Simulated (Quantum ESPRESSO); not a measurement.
The O K edge of atom 2 in IrO3 (Pm-3m), with 2 Ir at 1.90 Å (linear, site symmetry 4/mmm), was computed in 2 ways: excited-electron core hole (neutral cell) and no core hole. Program and functional: Quantum ESPRESSO XSpectra, PBEsol, without spin-orbit coupling, Lorentzian half width 0.3 eV up to 4 eV, rising linearly to 2.5 eV at 25 eV; cells of 4 and 16 atoms (the run without a hole in the smaller).

Each run is counted from its own lowest empty level or Fermi level and scaled to a mean of 1 over its first 20 eV.

```csv
E (eV),run 1,run 2
-2.0,0.12,0.05
-1.5,0.18,0.07
-1.0,0.34,0.12
-0.5,0.82,0.26
0.0,3.18,0.80
0.5,3.93,0.90
1.0,1.75,0.94
1.5,0.93,0.90
2.0,0.60,0.90
2.5,0.72,0.99
3.0,0.54,0.92
3.5,0.46,0.75
4.0,0.93,0.88
4.5,0.76,0.92
5.0,0.87,0.97
5.5,0.83,1.03
6.0,0.81,1.01
6.5,0.93,0.87
7.0,0.81,0.67
7.5,0.64,0.61
8.0,0.58,0.70
8.5,0.62,0.82
9.0,0.66,0.85
9.5,0.64,0.85
10.0,0.65,0.95
10.5,0.74,1.13
11.0,0.86,1.26
11.5,0.93,1.33
12.0,0.98,1.42
12.5,1.06,1.54
13.0,1.17,1.63
13.5,1.29,1.64
14.0,1.36,1.54
14.5,1.36,1.41
15.0,1.31,1.28
15.5,1.24,1.17
16.0,1.15,1.06
16.5,1.04,0.95
17.0,0.92,0.85
17.5,0.81,0.77
18.0,0.73,0.72
18.5,0.67,0.69
19.0,0.63,0.69
19.5,0.61,0.70
20.0,0.61,0.71
20.5,0.61,0.73
21.0,0.62,0.75
21.5,0.63,0.76
22.0,0.64,0.78
22.5,0.65,0.80
23.0,0.66,0.81
23.5,0.68,0.82
24.0,0.69,0.81
24.5,0.69,0.79
25.0,0.68,0.76
25.5,0.65,0.72
26.0,0.62,0.68
26.5,0.57,0.63
27.0,0.53,0.59
27.5,0.50,0.56
28.0,0.47,0.54
28.5,0.44,0.52
29.0,0.42,0.52
29.5,0.41,0.52
30.0,0.41,0.52
30.5,0.41,0.54
31.0,0.42,0.56
31.5,0.43,0.59
32.0,0.44,0.62
```

Which run is which?

Run 1: no core hole (area from −2 to 6 eV 8.6, main maxima 0.3 eV (4.33), 4.0 eV (0.95), 6.4 eV (0.94) and 14.3 eV (1.37)). Run 2: excited-electron core hole (neutral cell) (area from −2 to 6 eV 5.9, main maxima 0.1 eV (0.99), 2.5 eV (1.00), 5.8 eV (1.05) and 13.2 eV (1.65)). With each curve scaled to its own mean, the area from −2 to 6 eV with the hole is 5.9 against 8.6, and the centre of weight from −1 to 20 eV moves by +1.5 eV (first and strongest maxima below 20 eV: 0.3 eV (4.33), 4.0 eV (0.95) and 14.3 eV (1.37) without the hole, 0.1 eV (0.99), 2.5 eV (1.00), 5.8 eV (1.05) and 13.2 eV (1.65) with it): the near-edge weight falls against the higher-lying part.

Measured cost of this study's runs, whether or not they are used above (PBEsol, IrO3, cutoff 50 Ry), on shared hosts:

| program | run | atoms | k-mesh | core hole | hardware | wall time |
| --- | --- | --- | --- | --- | --- | --- |
| Quantum ESPRESSO's pw.x | SCF | 4 | 7×7×7 | – | 4 MPI ranks of Arm Neoverse V1 | 20 s |
| Quantum ESPRESSO's xspectra.x | a stored spectrum broadened anew | 4 | 8×8×8 | – | 1 thread of Arm Neoverse V1 | 9.7 s |
| Quantum ESPRESSO's pw.x | SCF | 16 | 5×5×5 | XCH | 4 MPI ranks of Arm Neoverse V1 | 3 min |
| Quantum ESPRESSO's xspectra.x | a stored spectrum broadened anew | 16 | 6×6×6 | XCH | 1 thread of Arm Neoverse V1 | 5.6 s |

Each time is that of one step. Some steps read the files of earlier runs, which need not all be listed here.

[Banner, clock and machine lines of the logs are left out without a mark of their own.]

[Logs are printed without paths, hosts, clocks, repeated set-up lines and the standing remarks that a program may print on its own settings, such as how far it seeks lower states.]

[Hosts, paths, dates, database ids (printed as entryN), source tags and the programs' standing remarks are cut or masked in the printed files.]

[Lists of maxima count a maximum above −3 eV only where it reaches 4 % of the highest in the window and stands out from its surroundings by 2 % of it (1.5 % where it reaches 55 %); shoulders and weaker maxima are passed over, and of the rest the first, up to two pre-edge ones and the few strongest are named.]

[This study's Quantum ESPRESSO runs used version 7.5.]
